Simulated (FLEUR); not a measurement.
**Collinear magnetic orders of HoAs with FLEUR**

A self-consistent run ends on one state, which hangs on the start. Several orders of HoAs are started in FLEUR and their energies compared.

Method: PBE with U = 6.7 eV, J = 0.7 eV on Ho f; all-electron FLAPW, Dirac cores, scalar-relativistic bands, in FLEUR MaX-R8.1.

### 1. Starting point

The structure is cubic, space group Fm-3m (No. 225). Conventional cell: a = 5.769 Å, b = 5.769 Å, c = 5.769 Å, α = 90.00°, β = 90.00°, γ = 90.00°. Ho has 6 As at 2.88 Å nearest. Nearest to As lie 6 Ho at 2.88 Å. Farther neighbours are not listed.

Coordinates:

```
Ho As
1.0
     0.00000    2.88450    2.88450
     2.88450    0.00000    2.88450
     2.88450    2.88450    0.00000
Ho As
1 1
Direct
  0.50000 0.50000 0.50000
  0.00000 0.00000 0.00000
```

### 2. Run 1 (ferro +)

The parallel start comes first: it shows whether parallel moments hold. The U counters the self-interaction that shrinks the moments of a localised shell.

The file n_mmp_mat seeds the f occupations with whole cubic orbitals by Hund's first rule, so that the U acts from the first pass. inpgen writes inp.xml from crystal.txt; cutoffs, mixing, functional, smearing and local orbitals are then set in the file. The k list default-1 (kpts.xml, not shown) is a Γ-centred 8×8×8 mesh; where the ranks do not divide the number of points, some are split in two of half the weight.

File inp.xml:

```
<?xml version="1.0" encoding="UTF-8" standalone="no"?>
<fleurInput fleurInputVersion="0.39">
   <comment>
      HoAs
   </comment>
   <calculationSetup>
      <cutoffs Kmax="3.6" Gmax="10.8" GmaxXC="10.8" numbands="0"/>
      <scfLoop itmax="130" minDistance="0.0001" maxIterBroyd="15" imix="Anderson" alpha="0.05" precondParam="0.0" spinf="2.0" sdNocoIR="T"/>
      <coreElectrons ctail="T" frcor="F" kcrel="0" coretail_lmax="0"/>
      <xcFunctional name="pbe" relativisticCorrections="F"/>
      <magnetism jspins="2"/>
      <soc l_soc="F" theta="0.0" phi="0.0" spav="F"/>
      <expertModes spex="0" secvar="F"/>
      <geometryOptimization l_f="F" forcealpha="1.0" forcemix="BFGS" epsdisp="0.00001" epsforce="0.00001"/>
      <ldaU l_linMix="F" mixParam="0.05" spinf="1.0"/>
   </calculationSetup>
   <cell>
      <bzIntegration valenceElectrons="36.0" mode="hist" fermiSmearingEnergy="0.00183747">
         <kPointListSelection listName="default-1"/>
         <xi:include xmlns:xi="http://www.w3.org/2001/XInclude" href="kpts.xml"> </xi:include>
      </bzIntegration>
      <xi:include xmlns:xi="http://www.w3.org/2001/XInclude" href="sym.xml"> </xi:include>
      <bulkLattice scale="1.0">
         <bravaisMatrix>
            <row-1>    0.0000000000000000     5.4509150064086995     5.4509150064086995</row-1>
            <row-2>    5.4509150064086995     0.0000000000000000     5.4509150064086995</row-2>
            <row-3>    5.4509150064086995     5.4509150064086995     0.0000000000000000</row-3>
         </bravaisMatrix>
      </bulkLattice>
   </cell>
   <atomSpecies>
      <species name="Holmium (H4.001" element="Ho" atomicNumber="67">
         <mtSphere radius="2.66" gridPoints="879" logIncrement="0.015"/>
         <atomicCutoffs lmax="10" lnonsphr="8"/>
         <electronConfig flipSpins="F">
            <coreConfig>(1s1/2) (2s1/2) (2p1/2) (2p3/2) (3s1/2) (3p1/2) (3p3/2) (4s1/2) (3d3/2) (3d5/2) (4p1/2) (4p3/2) (4d3/2) (4d5/2)</coreConfig>
            <valenceConfig>(5s1/2) (5p1/2) (5p3/2) (6s1/2) (4f5/2) (4f7/2)</valenceConfig>
            <stateOccupation state="(4f5/2)" spinUp="3.0" spinDown="1.7142857142857"/>
            <stateOccupation state="(4f7/2)" spinUp="4.0" spinDown="2.2857142857143"/>
         </electronConfig>
         <energyParameters s="6" p="6" d="5" f="4"/>
         <ldaU l="3" U="6.7" J="0.7" l_amf="F"/>
         <lo type="SCLO" l="0" n="5" eDeriv="0"/>
         <lo type="SCLO" l="1" n="5" eDeriv="0"/>
      </species>
      <species name="Arsenic (As)" element="As" atomicNumber="33">
         <mtSphere radius="2.66" gridPoints="879" logIncrement="0.014"/>
         <atomicCutoffs lmax="10" lnonsphr="8"/>
         <electronConfig flipSpins="F">
            <coreConfig>(1s1/2) (2s1/2) (2p1/2) (2p3/2) (3s1/2) (3p1/2) (3p3/2)</coreConfig>
            <valenceConfig>(4s1/2) (3d3/2) (3d5/2) (4p1/2) (4p3/2)</valenceConfig>
            <stateOccupation state="(4p1/2)" spinUp="0.500000" spinDown="0.500000"/>
            <stateOccupation state="(4p3/2)" spinUp="1.000000" spinDown="1.000000"/>
         </electronConfig>
         <energyParameters s="4" p="4" d="3" f="4"/>
      </species>
   </atomSpecies>
   <atomGroups>
      <atomGroup species="Holmium (H4.001">
         <relPos label="                   1">1.000/2.000 1.000/2.000 1.000/2.000</relPos>
         <force calculate="T" relaxXYZ="TTT"/>
      </atomGroup>
      <atomGroup species="Arsenic (As)">
         <relPos label="                   2">.0000000000 .0000000000 .0000000000</relPos>
         <force calculate="T" relaxXYZ="TTT"/>
      </atomGroup>
   </atomGroups>
   <output dos="F" band="F" slice="F">
      <bandDOS minEnergy="-.5*Htr" maxEnergy="0.5*Htr" sigma="0.015" storeEVData="T"/>
      <plotting iplot="0" polar="F">
         <plot TwoD="T" vec1="  1.0  0.0  0.0" vec2="  0.0  1.0  0.0" vec3="  0.0  0.0  1.0" zero="  0.0  0.0  0.0" file="plot"/>
      </plotting>
      <moessbauerParams electricFieldGradient="F" isomerShift="F" coreHyperfine="F" valenceHyperfine="F"/>
   </output>
</fleurInput>
```

File crystal.txt:

```
HoAs
&input film=F cartesian=F /
0.00000000000  2.88450000000  2.88450000000
2.88450000000  0.00000000000  2.88450000000
2.88450000000  2.88450000000  0.00000000000
1.8897261246
1.0 1.0 1.0

2
67 0.50000000000  0.50000000000  0.50000000000 : 4.001
33 0.00000000000  0.00000000000  0.00000000000

&kpt div1=8 div2=8 div3=8 gamma=T /
```

Run with:

```bash
OMP_NUM_THREADS=1 inpgen -f crystal.txt > inpgen.log  # inp.xml is then edited as shown
OMP_NUM_THREADS=1 mpirun -n 4 fleur_MPI > fleur.log
```

Log:

```text
Welcome to FLEUR        (www.flapw.de)
      MaX-Release 8.1          (www.max-centre.eu)

 ========== k-point set info ==========
 Selected k-point list: default-1
 k-point list type: mesh
 0 x 0 x 0
 Number of k points: 32

 ------------Calculation Setup---------------------------
 Number of MPI-tasks      :            4
 Number of PE/node        :            4
 Number of OMP-threads    :            1
 k-points in parallel     :            4
 pe's per k-point         :            1
 No of k-point loops      :            8
 Eigenvalue solver        :       lapack
 Number of basis functions:          278
 Approximate size of matrices (H+S) per k-point:         0.001 GB
 --------------------------------------------------------
 Iteration:     1   Distance:      50.13195037 me/bohr^3
 Iteration:     2   Distance:      47.23208550 me/bohr^3
 Iteration:     3   Distance:      38.23206636 me/bohr^3
 Iteration:     4   Distance:     105.19909667 me/bohr^3
 Iteration:     5   Distance:      98.75359115 me/bohr^3
 Iteration:     6   Distance:      97.70904157 me/bohr^3
 Iteration:     7   Distance:       8.83952092 me/bohr^3
 Iteration:     8   Distance:       8.59214671 me/bohr^3
 Iteration:     9   Distance:       3.18033390 me/bohr^3
 Iteration:    10   Distance:       2.88762397 me/bohr^3
 Iteration:    11   Distance:       2.11437908 me/bohr^3
 Iteration:    12   Distance:       1.61543310 me/bohr^3
 Iteration:    13   Distance:       1.57004073 me/bohr^3
 Iteration:    14   Distance:       0.44712546 me/bohr^3
 Iteration:    15   Distance:       0.43065426 me/bohr^3
 Iteration:    16   Distance:       0.41665947 me/bohr^3
 Iteration:    17   Distance:       0.31052469 me/bohr^3
 Iteration:    18   Distance:       0.03750969 me/bohr^3
 Iteration:    19   Distance:       0.03747630 me/bohr^3
 Iteration:    20   Distance:       0.01514745 me/bohr^3
 Iteration:    21   Distance:       0.00217376 me/bohr^3
 Iteration:    22   Distance:       0.00427934 me/bohr^3
 Iteration:    23   Distance:       0.00051307 me/bohr^3
 Iteration:    24   Distance:       0.00025538 me/bohr^3
 Iteration:    25   Distance:       0.00020613 me/bohr^3
 Iteration:    26   Distance:       0.00006144 me/bohr^3

 ********************************************************************
 Run finished successfully
 Stop message:
   all done
 ********************************************************************

--- out.xml (last complete iteration) ---
<iteration numberForCurrentRun="   26" overallNumber="   26">
         [... left out ...]
         <bandgap value="0.0856154256" units="eV"/>
         <sumValenceSingleParticleEnergies value="-14.8026910975" units="Htr"/>
         <FermiEnergy value="0.2991849443" units="Htr"/>
         <valenceDensity>
            <mtCharges spin="1">
               <mtCharge atomType="1" total="11.4296329" s="1.0729504" p="2.9915825" d="0.3833290" f="6.9792540"/>
               <mtCharge atomType="2" total="7.1995228" s="0.7927054" p="1.3904297" d="5.0075536" f="0.0061016"/>
            </mtCharges>
            <mtCharges spin="2">
               <mtCharge atomType="1" total="7.4210596" s="1.0689534" p="2.9804735" d="0.3374827" f="3.0315989"/>
               <mtCharge atomType="2" total="7.2307082" s="0.7956649" p="1.4208662" d="5.0062729" f="0.0055218"/>
            </mtCharges>
            <spinDependentCharge spin="1" total="20.0013941" interstitial="1.3722384" mtSpheres="18.6291557"/>
            <spinDependentCharge spin="2" total="15.9986059" interstitial="1.3468381" mtSpheres="14.6517678"/>
            <totalCharge value="36.0000000000"/>
         </valenceDensity>
         [... left out ...]
         <allElectronCharges>
            <spinDependentCharge spin="1" total="52.0013941" interstitial="1.3722567" mtSpheres="50.6291375"/>
            <spinDependentCharge spin="2" total="47.9986058" interstitial="1.3468569" mtSpheres="46.6517490"/>
            <totalCharge value="99.9999999868"/>
         </allElectronCharges>
         <magneticMomentsInMTSpheres units="muBohr">
            <globalMagMoment atomType="1" vec="0.00000   0.00000   4.00857"/>
            <localMagMoment atomType="1" vec="0.00000   0.00000   4.00857"/>
            <globalMagMoment atomType="2" vec="0.00000   0.00000  -0.03119"/>
            <localMagMoment atomType="2" vec="0.00000   0.00000  -0.03119"/>
         </magneticMomentsInMTSpheres>
         <moessbauerParams unitsHFF="kG" unitsIS="e/bohr^3" unitsEFG="Htr/bohr^2">
         </moessbauerParams>
         <totalEnergy value="   -14889.7726918716" units="Htr">
            <sumOfEigenvalues value="    -9055.7571090109">
               <coreElectrons value="-9040.9544179134"/>
               <valenceElectrons value="-14.8026910975"/>
            </sumOfEigenvalues>
            <densityCoulombPotentialIntegral value="-24799.2501690379"/>
            <densityEffectivePotentialIntegral value="-25263.8828296089"/>
            <chargeDenXCDenIntegral value="-355.7761462494"/>
            <FockExchangeEnergyValence value="0.0000000000"/>
            <FockExchangeEnergyCore value="0.0000000000"/>
            <atomTypeDependentContributions atomType="1">
               <electronNucleiInteractionDifferentMTs value="15571.9299555147"/>
               <MadelungTerm value="-34.2530465011"/>
            </atomTypeDependentContributions>
            <atomTypeDependentContributions atomType="2">
               <electronNucleiInteractionDifferentMTs value="2728.7017694335"/>
               <MadelungTerm value="-8.7380526534"/>
            </atomTypeDependentContributions>
            <dftUCorrection value="-1.1256424015"/>
            <tkbTimesEntropy value="0.0000331835"/>
            <freeEnergy value="-14889.7727250551"/>
            <extrapolationTo0K value="-14889.7727084634"/>
         </totalEnergy>
         <ldaUDensityMatrix>
            <densityMatrixFor spin="1" atomType="1" uIndex="1" l="3" U="6.70000000" J="0.70000000">
               (+0.99762,+0.00000) (+0.00000,+0.00000) (+0.00000,+0.00000) (+0.00000,+0.00000) (+0.00136,+0.00000) (+0.00000,+0.00000) (+0.00000,+0.00000)
               (+0.00000,+0.00000) (+0.99575,+0.00000) (+0.00000,+0.00000) (+0.00000,+0.00000) (+0.00000,+0.00000) (+0.00011,+0.00000) (+0.00000,+0.00000)
               (+0.00000,+0.00000) (+0.00000,+0.00000) (+0.99692,+0.00000) (+0.00000,+0.00000) (+0.00000,+0.00000) (+0.00000,+0.00000) (+0.00136,+0.00000)
               (+0.00000,+0.00000) (+0.00000,+0.00000) (+0.00000,+0.00000) (+0.99868,+0.00000) (+0.00000,+0.00000) (+0.00000,+0.00000) (+0.00000,+0.00000)
               (+0.00136,+0.00000) (+0.00000,+0.00000) (+0.00000,+0.00000) (+0.00000,+0.00000) (+0.99692,+0.00000) (+0.00000,+0.00000) (+0.00000,+0.00000)
               (+0.00000,+0.00000) (+0.00011,+0.00000) (+0.00000,+0.00000) (+0.00000,+0.00000) (+0.00000,+0.00000) (+0.99575,+0.00000) (+0.00000,+0.00000)
               (+0.00000,+0.00000) (+0.00000,+0.00000) (+0.00136,+0.00000) (+0.00000,+0.00000) (+0.00000,+0.00000) (+0.00000,+0.00000) (+0.99762,+0.00000)
            </densityMatrixFor>
            <densityMatrixFor spin="2" atomType="1" uIndex="1" l="3" U="6.70000000" J="0.70000000">
               (+0.38285,+0.00000) (+0.00000,+0.00000) (+0.00000,+0.00000) (+0.00000,+0.00000) (-0.47392,+0.00000) (+0.00000,+0.00000) (+0.00000,+0.00000)
               (+0.00000,+0.00000) (+0.49750,+0.00000) (+0.00000,+0.00000) (+0.00000,+0.00000) (+0.00000,+0.00000) (+0.49718,+0.00000) (+0.00000,+0.00000)
               (+0.00000,+0.00000) (+0.00000,+0.00000) (+0.62758,+0.00000) (+0.00000,+0.00000) (+0.00000,+0.00000) (+0.00000,+0.00000) (-0.47392,+0.00000)
               (+0.00000,+0.00000) (+0.00000,+0.00000) (+0.00000,+0.00000) (+0.01575,+0.00000) (+0.00000,+0.00000) (+0.00000,+0.00000) (+0.00000,+0.00000)
               (-0.47392,+0.00000) (+0.00000,+0.00000) (+0.00000,+0.00000) (+0.00000,+0.00000) (+0.62758,+0.00000) (+0.00000,+0.00000) (+0.00000,+0.00000)
               (+0.00000,+0.00000) (+0.49718,+0.00000) (+0.00000,+0.00000) (+0.00000,+0.00000) (+0.00000,+0.00000) (+0.49750,+0.00000) (+0.00000,+0.00000)
               (+0.00000,+0.00000) (+0.00000,+0.00000) (-0.47392,+0.00000) (+0.00000,+0.00000) (+0.00000,+0.00000) (+0.00000,+0.00000) (+0.38285,+0.00000)
            </densityMatrixFor>
         </ldaUDensityMatrix>
         <ldaUDensityMatrixConvergence>
            <distance spin="1" distance="0.000000"/>
            <distance spin="2" distance="0.000002"/>
         </ldaUDensityMatrixConvergence>
         <densityConvergence units="me/bohr^3">
            <chargeDensity spin="1" distance="0.0000279139"/>
            <chargeDensity spin="2" distance="0.0000388949"/>
            <overallChargeDensity distance="0.0000614420"/>
            <spinDensity distance="0.0000284407"/>
         </densityConvergence>
      </iteration>
```

Wall time 24 s (4 MPI ranks of AMD EPYC 7R43, shared host); peak memory 0.27 GiB.

Numbers from this step:

```
free energy                                                       : -405171.3567 eV
program's band gap on this mesh (in a metal only a level spacing) : 0.08562 eV
magnetization                                                     : 4.003 μB
final state                                                       : ferromagnetic
largest moment                                                    : 4.009 μB
```

After 26 cycles the largest moment stands at 4.01 μB.

[end of part 1 of 3]

[Logs and program files are shortened in this print: banners, set-up blocks, solver, clock and traceback lines can be left out without a mark of their own.]

[Logs are printed without paths, hosts, clocks, repeated set-up lines and the standing remarks that a program may print on its own settings, such as how far it seeks lower states.]

[Hosts, paths, dates, database ids (printed as entryN), source tags and the programs' standing remarks are cut or masked in the printed files.]

[Where a cell is said to come from a database of computed structures, the database is the Materials Project.]
